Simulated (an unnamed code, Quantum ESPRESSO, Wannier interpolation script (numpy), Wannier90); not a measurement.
# MnSi: anomalous Hall and Nernst conductivities from Wannier functions, part 2 of 3

Wanted: a Wannier model of MnSi with spin–orbit coupling, checked against the run, and its Hall response.

Quantum ESPRESSO and Wannier90; PBE, plane waves, spinors with spin–orbit coupling; Wannier interpolation.

So far. Step 2 (The state with spin–orbit coupling): The largest moment ends at 1.1 μB, far under the largest typed one.

The database entry behind the starting cell differs from later determinations by our own check (0.1 to 0.3 % short, probably kX units), so it need not match the best structure at ambient conditions.

### Step 7. Check of the interpolation

Level of this step: PBE plane-wave DFT on spinors with spin-orbit coupling, PseudoDojo norm-conserving fully relativistic potentials; Wannier interpolation (Wannier90).

Before any sum the model is held against the path.

File w.win:

```
(the same file with)
geninterp = true
```

Started as:

```
$ OMP_NUM_THREADS=1 postw90.x w > geninterp.out
```

Log:

```text
[excerpt: banners, tables of k-points and intermediate centres left out]
                                    SYSTEM
                                    ------
                              Lattice Vectors (Ang)
                    a_1     4.548000   0.000000   0.000000
                    a_2     0.000000   4.548000   0.000000
                    a_3     0.000000   0.000000   4.548000
                   Unit Cell Volume:      94.07221  (Ang^3)
                        Reciprocal-Space Vectors (Ang^-1)
                    b_1     1.381527   0.000000   0.000000
                    b_2     0.000000   1.381527   0.000000
                    b_3     0.000000   0.000000   1.381527
 *----------------------------------------------------------------------------*
 |   Site       Fractional Coordinate          Cartesian Coordinate (Ang)     |
 +----------------------------------------------------------------------------+
 | mn   1   0.13800   0.13800   0.13800   |    0.62762   0.62762   0.62762    |
 | mn   2   0.36200   0.86200   0.63800   |    1.64638   3.92038   2.90162    |
 | mn   3   0.63800   0.36200   0.86200   |    2.90162   1.64638   3.92038    |
 | mn   4   0.86200   0.63800   0.36200   |    3.92038   2.90162   1.64638    |
 | si   1   0.84600   0.84600   0.84600   |    3.84761   3.84761   3.84761    |
 | si   2   0.65400   0.15400   0.34600   |    2.97439   0.70039   1.57361    |
 | si   3   0.34600   0.65400   0.15400   |    1.57361   2.97439   0.70039    |
 | si   4   0.15400   0.34600   0.65400   |    0.70039   1.57361   2.97439    |
 *----------------------------------------------------------------------------*
 *-------------------------------- POSTW90 -----------------------------------*
 |  Number of Wannier Functions               :               104             |
[... cut ...]
 |  Global interpolation k-points defined     :                 F             |
 *----------------------------------------------------------------------------*
 *----------------------------------------------------------------------------*
 *------------------------Generic Band Interpolation--------------------------*
 |  Compute Properties at given k-points      :                 T             |
 |  Calculate band gradients                  :                 F             |
 |  Write data into a single file             :                 T             |
 *----------------------------------------------------------------------------*
 *---------------------------------- K-MESH ----------------------------------*
 +----------------------------------------------------------------------------+
 |                    Distance to Nearest-Neighbour Shells                    |
 |                    ------------------------------------                    |
 |          Shell             Distance (Ang^-1)          Multiplicity         |
 |          -----             -----------------          ------------         |
 +----------------------------------------------------------------------------+
 | The b-vectors are chosen automatically                                     |
 | The following shells are used:                       1                     |
 +----------------------------------------------------------------------------+
 |                        Shell   # Nearest-Neighbours                        |
 |                        -----   --------------------                        |
 |                          1               6                                 |
 +----------------------------------------------------------------------------+
 | Completeness relation is fully satisfied [Eq. (B1), PRB 56, 12847 (1997)]  |
 +----------------------------------------------------------------------------+
 |                  b_k Vectors (Ang^-1) and Weights (Ang^2)                  |
 |                  ----------------------------------------                  |
 |            No.         b_k(x)      b_k(y)      b_k(z)        w_b           |
 |            ---        --------------------------------     --------        |
 +----------------------------------------------------------------------------+
 |                           b_k Directions (Ang^-1)                          |
 |                           -----------------------                          |
 |            No.           x           y           z                         |
 |            ---        --------------------------------                     |
 +----------------------------------------------------------------------------+
 Reading restart information from file w.chk :
 written on   at 02:15:21 ... done
 *---------------------------------------------------------------------------*
 |                      Generic Band Interpolation routines                  |
 *---------------------------------------------------------------------------*
 |                                All done.                                  |
 *---------------------------------------------------------------------------*
 *===========================================================================*
 *===========================================================================*
 All done: postw90 exiting
[key lines of the parts left out:]
|  Fermi energy (eV)                         :             0.000             |
```

Wannier model against the run's bands. The electronic bands at the labelled points (eV, zero at the Fermi level; # counts the bands kept):

```csv
point,#33,#34,#35,#36,#37,#38,#39,#40
Γ,-0.53,-0.50,-0.50,0.54,0.55,0.56,0.62,0.63
halfway,-0.61,-0.47,-0.17,0.10,0.21,0.41,0.50,0.82
X,-0.45,-0.43,-0.32,-0.29,0.06,0.07,0.55,0.57
halfway,-0.50,-0.47,-0.35,-0.33,0.17,0.17,0.24,0.26
M,-0.62,-0.61,-0.51,-0.50,-0.31,-0.28,0.54,0.55
halfway,-0.80,-0.58,-0.29,0.07,0.08,0.20,0.42,0.45
Γ,-0.53,-0.50,-0.50,0.54,0.55,0.56,0.62,0.63
halfway,-0.81,-0.55,-0.47,0.01,0.09,0.22,0.31,0.40
R,0.01,0.03,0.04,0.05,0.17,0.18,0.20,0.21
halfway,-0.65,-0.64,-0.28,-0.25,0.13,0.14,0.23,0.24
X,-0.45,-0.43,-0.32,-0.29,0.06,0.07,0.55,0.57
```

The same for DFT:

```csv
point,#33,#34,#35,#36,#37,#38,#39,#40
Γ,-0.53,-0.50,-0.50,0.54,0.55,0.56,0.62,0.63
X,-0.45,-0.43,-0.30,-0.28,0.09,0.10,0.57,0.58
M,-0.64,-0.63,-0.53,-0.53,-0.29,-0.29,0.55,0.56
Γ,-0.53,-0.50,-0.50,0.54,0.55,0.56,0.62,0.63
R,0.04,0.04,0.04,0.04,0.20,0.20,0.22,0.23
X,-0.45,-0.43,-0.30,-0.28,0.09,0.10,0.57,0.58
```

Read from the output:

| Quantity | Value |
| --- | --- |
| miss along the path near the Fermi energy, r.m.s. | 0.0144 eV |
| miss along the path near the Fermi energy, largest | 0.084 eV |

### Step 8. Sums over the zone

The Berry curvature peaks sharply where spin–orbit coupling splits states near the Fermi energy, so the sum is repeated on finer meshes, and a temperature smooths the occupation step.

A script takes Wannier90's subspace and gauge as they are, with no iterations of its own, and reads the exact spin matrices. Pairs of states closer than 0.02 eV are damped in the spin and orbital sums (the key broadening serves the optics alone). Meshes are rounded to multiples of the Wannier mesh, and the results are averaged over the point group, which imposes its zeros and equalities. The key l_leaves_out drops the listed p shells from the orbital operator. Vectors are given as (σ_yz, σ_zx, σ_xy). The axis is that of the majority spin, which the programs print as a positive magnetization (up less down electrons); the magnetic moment of electrons points against their spin, so papers that count along it give the other sign.

File berry.in:

```
seed = w
model = wannier90
reduce_mesh = true
fermi_energy = 15.84415
temperature = 300
threads = 8
electrons = 44
moments = 0.623 0.623 0.623  0.624 0.623 0.623  0.623 0.624 0.623  0.623 0.623 0.624  -0.030 -0.030 -0.030  -0.030 -0.030 -0.030  -0.030 -0.030 -0.030  -0.030 -0.030 -0.030
meshes = 12 12 12  27 27 27  39 39 39
outer_window = 2.74 55.01
frozen_window = 2.74 17.84
l_leaves_out = 2 5 8 11  # p shells of the metals
broadening = 0.1
plane = -0.5 -0.0 -0.5  1 0 0  0 0 1
plane_points = 61
node_window = 0.2
node_mesh = 10
```

Started as:

```
$ python berry.py berry.in
```

Log:

```text
Wannier interpolation of Berry-phase quantities

 bands 210, functions 104, k-points 27 (3 3 3), neighbours 6
 states in the outer window: 202 to 209; frozen: 54 to 55
 subspace: Omega_I = 69.5603 A^2 [...]; least singular value of the projections 2.74e-01; [...]; share on the trial orbitals 0.9450
 total spread 131.0045 A^2
   n      centre (A)                     spread (A^2)
   1    0.6208    0.6207    0.6207     2.0197
   2    0.6211    0.6211    0.6211     2.0287
   3    0.5531    0.6879    0.6839     1.9459
   4    0.5508    0.6883    0.6820     1.9632
   5    0.6836    0.5531    0.6876     1.9459
   6    0.6823    0.5508    0.6886     1.9633
[...]
sums are averaged over 3 operations of the point group (0 with time reversal)
 Fermi level of the model for 44 electrons at 300 K: 15.8111 eV (-33 meV from the typed one)
 model ready after 30 s

 anomalous Hall conductivity at the Fermi level (S/cm)
   mesh            T = 0: yz          zx          xy    |  T: yz          zx          xy       seconds   points summed
   12   12   12        -83.2       -83.2       -83.2  |      -112.5      -112.5      -112.5      11.0      1728
   27   27   27       -123.1      -123.1      -123.1  |       -91.7       -91.7       -91.7      41.3      6723
   39   39   39        -83.5       -83.5       -83.5  |       -98.3       -98.3       -98.3     118.0     20007
 mesh 12 12 12: spin Hall z:xy x:yz y:zx     -22.8     -22.8     -22.8; orbital    1849.6    1849.6    1849.6; Nernst  -0.840  -0.840  -0.840
 mesh 27 27 27: spin Hall z:xy x:yz y:zx     -20.7     -20.7     -20.7; orbital    1845.0    1845.0    1845.0; Nernst  -0.212  -0.212  -0.212
 mesh 39 39 39: spin Hall z:xy x:yz y:zx     -20.9     -20.9     -20.9; orbital    1846.6    1846.6    1846.6; Nernst  -0.192  -0.192  -0.192
 largest part removed by the averaging on the shifted mesh 12 12 12 (noise of model and mesh): ahc 98, shc 12, ohc 101

 at the Fermi level, T = 300 K: states below 44.000, density of states 3.838 /eV a cell
 anomalous Nernst conductivity yz zx xy (A/(m K)):    -0.192    -0.192    -0.192
 plasma energies xx yy zz (eV):    2.270    2.270    2.270
 spin moment of the model (muB):    2.315    2.315    2.315
 orbital moment about the atoms (muB):   0.0712   0.0712   0.0712
 spin Hall conductivity ((hbar/e) S/cm); rows current, columns field
   x        -0.1      -26.6       16.7
            17.8       -1.2      -20.9
           -29.5       42.8        1.3
   y         1.3      -29.5       42.8
            16.7       -0.1      -26.6
           -20.9       17.8       -1.2
   z        -1.2      -20.9       17.8
            42.8        1.3      -29.5
           -26.6       16.7       -0.1
 orbital (atom-centred) Hall conductivity ((hbar/e) S/cm); rows current, columns field
   x         0.5        1.1       -0.8
           -12.3        7.3     1846.6
            10.1    -1953.4       -2.5
   y        -2.5       10.1    -1953.4
            -0.8        0.5        1.1
          1846.6      -12.3        7.3
   z         7.3     1846.6      -12.3
         -1953.4       -2.5       10.1
             1.1       -0.8        0.5
 Berry curvature dipole D_ab:   0.0711   0.0682   0.0915   0.0915   0.0711   0.0682   0.0682   0.0915   0.0711

[...]
curvature map on 61 x 61 points: largest |Omega| x y z (A^2)      108.7       16.3       87.5

 touching points of neighbouring bands within 0.2 eV: 40 found (91 s; the search isn't exhaustive)
    k (fractional)              lower band  E-EF (eV)  Chern number
   0.2149   0.2109   0.2125       44       0.135 line or unresolved
   0.4974   0.4904  -0.4572       41      -0.007 line or unresolved
  -0.0667  -0.2845   0.3233       45       0.126 line or unresolved
  -0.2847   0.3232  -0.0676       45       0.126 line or unresolved
   0.3234  -0.0675  -0.2846       45       0.126 line or unresolved
   0.5000   0.4999  -0.4994       43       0.066 line or unresolved
  -0.1718  -0.2955   0.3073       45       0.131 line or unresolved
  -0.2955   0.3077  -0.1681       45       0.130 line or unresolved
   0.3072  -0.1702  -0.2957       45       0.130 line or unresolved
  -0.2837  -0.2842  -0.2844       45       0.140 line or unresolved
   0.4208   0.4913  -0.0626       45      -0.156 line or unresolved
   0.2300   0.0429  -0.2618       44       0.109 line or unresolved
   0.0405  -0.2619   0.2302       44       0.109 line or unresolved
  -0.2620   0.2294   0.0406       44       0.109 line or unresolved
   0.4080   0.4080   0.4080       42      -0.088       +1
  -0.4679  -0.4697  -0.3871       44       0.093       +1
  -0.3870  -0.4678  -0.4697       44       0.093       +1
  -0.4697  -0.3871  -0.4678       44       0.093       +1
  -0.3663   0.2403  -0.3568       44      -0.048       -1
  -0.3568  -0.3663   0.2403       44      -0.048       -1
   0.2404  -0.3568  -0.3663       44      -0.048       -1
  -0.2320  -0.3578  -0.3686       44      -0.051       -1
  -0.3686  -0.2321  -0.3578       44      -0.051       -1
  -0.3578  -0.3686  -0.2321       44      -0.051       -1
   0.3245   0.3245   0.3245       44       0.019       +1
   0.2343  -0.3629   0.3693       44      -0.059       -1
   0.3691   0.2345  -0.3628       44      -0.059       -1
  -0.3628   0.3691   0.2345       44      -0.059       -1
  -0.3643   0.3708  -0.2261       44      -0.062       -1
   0.3707  -0.2260  -0.3643       44      -0.062       -1
  -0.2262  -0.3642   0.3706       44      -0.062       -1
  -0.4547  -0.4658   0.3794       44       0.085       +1
   0.3794  -0.4546  -0.4658       44       0.085       +1
  -0.4657   0.3791  -0.4546       44       0.084       +1
  -0.2562   0.3998   0.1491       45       0.166 line or unresolved
   0.4011   0.1490  -0.2558       45       0.167 line or unresolved
   0.3913   0.4064  -0.4191       42      -0.099       +1
   0.4064  -0.4191   0.3914       42      -0.099       +1
  -0.4191   0.3912   0.4064       42      -0.099       +1
  -0.4992  -0.4992  -0.4992       42       0.064 line or unresolved

 done after 349 s
```

Run time: 5.8 min. Hardware: 8 threads; peak memory 1.3 GiB; 28 min of CPU time.

Counting electrons on the dense mesh moves the Fermi energy by -33 meV from the typed one; the mesh and smearing of the self-consistent run and the miss of the model all enter. All sums of the script use the moved value.

The model follows the run's bands within 1.5 eV of the Fermi energy to 14 meV r.m.s. and 84 meV at worst, inside the 50 and 400 meV that were set as limits.

On the meshes from coarse to fine the Hall conductivity along the spin axis at 300 K reads -195, -159 and -170 S/cm. The last step changes it by about 7 %.

T = 300 K, mesh [39, 39, 39]. Anomalous Hall conductivity, yz = zx = xy against shift of the Fermi energy, zero at the neutral filling:

```csv
shift of the Fermi energy (eV),"anomalous Hall conductivity, yz = zx = xy (S/cm)"
-1.50,139
-1.40,214
-1.35,170
-1.25,151
-1.20,186
-1.10,164
-1.00,-31.2
-0.95,-119
-0.85,-108
-0.75,10.7
-0.70,-46.4
-0.60,-98.3
-0.55,-196
-0.45,-232
-0.35,-130
-0.30,-131
-0.20,-139
-0.10,-128
-0.05,-113
0.00,-98.3
0.05,-87.4
0.10,-85.9
0.20,-22.8
0.30,18.4
0.35,18.3
0.45,24
0.55,-2.6
0.60,-12.9
0.70,13.9
0.75,18.7
0.85,54.5
0.95,17.1
1.00,15.4
1.10,23.2
1.20,-27.3
1.25,-64.7
1.35,-56.6
1.40,-26.6
1.50,-5.9
```

Sign(Ω) log10(1 + |Ω|/Å²), Ω along x of the filled states over k along [1.0, 0.0, 0.0] and k along [0.0, 0.0, 1.0].

Values, 12 rows by 16 columns, each cell a mean:
```
 0.15  0.33  0.11 -0.35 -0.26 -0.30 -0.34 -0.15  0.25  0.40  0.35  0.30  0.37  0.08 -0.29 -0.08
 0.19  0.47  0.77  0.10 -0.32 -0.39 -0.33 -0.09  0.23  0.41  0.44  0.38 -0.04 -0.59 -0.36 -0.04
 0.39  0.73  1.20  0.54 -0.27 -0.31 -0.14  0.00  0.07  0.23  0.42  0.33 -0.58 -1.18 -0.61 -0.10
 0.18  0.28  0.19 -0.50 -0.40 -0.13  0.10  0.06 -0.07 -0.06  0.20  0.47  0.47 -0.12 -0.13 -0.01
-0.08 -0.33 -0.41 -0.47 -0.26  0.01  0.10  0.05 -0.02 -0.06  0.04  0.30  0.52  0.51  0.43  0.18
 0.11  0.27  0.40  0.27  0.18  0.10  0.06  0.05  0.03  0.03 -0.02 -0.15 -0.26 -0.37 -0.22 -0.02
 0.13  0.29  0.41  0.28  0.19  0.09  0.05  0.04  0.03  0.03 -0.01 -0.12 -0.26 -0.36 -0.21 -0.01
-0.06 -0.28 -0.35 -0.45 -0.26 -0.01  0.08  0.05 -0.01 -0.04  0.08  0.33  0.52  0.48  0.39  0.16
 0.18  0.32  0.25 -0.49 -0.42 -0.17  0.07  0.07 -0.01 -0.01  0.22  0.46  0.43 -0.20 -0.22 -0.07
 0.37  0.76  1.19  0.44 -0.24 -0.33 -0.15  0.00  0.08  0.22  0.37  0.28 -0.48 -1.16 -0.70 -0.21
 0.18  0.52  0.98  0.19 -0.30 -0.36 -0.32 -0.10  0.19  0.36  0.39  0.30 -0.22 -0.94 -0.44 -0.06
 0.14  0.34  0.65 -0.34 -0.25 -0.29 -0.31 -0.12  0.25  0.38  0.33  0.27  0.34 -0.53 -0.30 -0.09
```
Columns: k along [1.0, 0.0, 0.0] from -0.5 to 0.5; rows upwards: k along [0.0, 0.0, 1.0] from -0.5 to 0.5.

Touching points found near the Fermi energy:

```csv
k1,k2,k3,lower band of the model,E - EF (eV),Chern number (0: line or unresolved)
0.2149,0.2109,0.2125,44,0.135,0
0.4974,0.4904,-0.4572,41,-0.007,0
-0.0667,-0.2845,0.3233,45,0.126,0
-0.2847,0.3232,-0.0676,45,0.126,0
0.3234,-0.0675,-0.2846,45,0.126,0
0.5,0.4999,-0.4994,43,0.066,0
-0.1718,-0.2955,0.3073,45,0.131,0
-0.2955,0.3077,-0.1681,45,0.13,0
0.3072,-0.1702,-0.2957,45,0.13,0
-0.2837,-0.2842,-0.2844,45,0.14,0
0.4208,0.4913,-0.0626,45,-0.156,0
0.23,0.0429,-0.2618,44,0.109,0
0.0405,-0.2619,0.2302,44,0.109,0
-0.262,0.2294,0.0406,44,0.109,0
0.408,0.408,0.408,42,-0.088,1
-0.4679,-0.4697,-0.3871,44,0.093,1
-0.387,-0.4678,-0.4697,44,0.093,1
-0.4697,-0.3871,-0.4678,44,0.093,1
-0.3663,0.2403,-0.3568,44,-0.048,-1
-0.3568,-0.3663,0.2403,44,-0.048,-1
0.2404,-0.3568,-0.3663,44,-0.048,-1
-0.232,-0.3578,-0.3686,44,-0.051,-1
-0.3686,-0.2321,-0.3578,44,-0.051,-1
-0.3578,-0.3686,-0.2321,44,-0.051,-1
0.3245,0.3245,0.3245,44,0.019,1
0.2343,-0.3629,0.3693,44,-0.059,-1
0.3691,0.2345,-0.3628,44,-0.059,-1
-0.3628,0.3691,0.2345,44,-0.059,-1
-0.3643,0.3708,-0.2261,44,-0.062,-1
0.3707,-0.226,-0.3643,44,-0.062,-1
-0.2262,-0.3642,0.3706,44,-0.062,-1
-0.4547,-0.4658,0.3794,44,0.085,1
0.3794,-0.4546,-0.4658,44,0.085,1
-0.4657,0.3791,-0.4546,44,0.084,1
-0.2562,0.3998,0.1491,45,0.166,0
0.4011,0.149,-0.2558,45,0.167,0
0.3913,0.4064,-0.4191,42,-0.099,1
0.4064,-0.4191,0.3914,42,-0.099,1
-0.4191,0.3912,0.4064,42,-0.099,1
-0.4992,-0.4992,-0.4992,42,0.064,0
```

(Part 2 of 3 ends here.)

[Logs and program files are shortened in this print: banners, set-up blocks, solver, clock and traceback lines can be left out without a mark of their own.]

[Logs are printed without paths, hosts, clocks, repeated set-up lines and the standing remarks that a program may print on its own settings, such as how far it seeks lower states.]

[Hosts, paths, dates, database ids (printed as entryN), source tags and the programs' standing remarks are cut or masked in the printed files.]

[Where a cell is said to come from a database of computed structures, the database is the Materials Project.]

[Lattice constants of own cells that a recipe calls measured were typed without a cited source.]

[This study's Quantum ESPRESSO runs used version 7.5.]
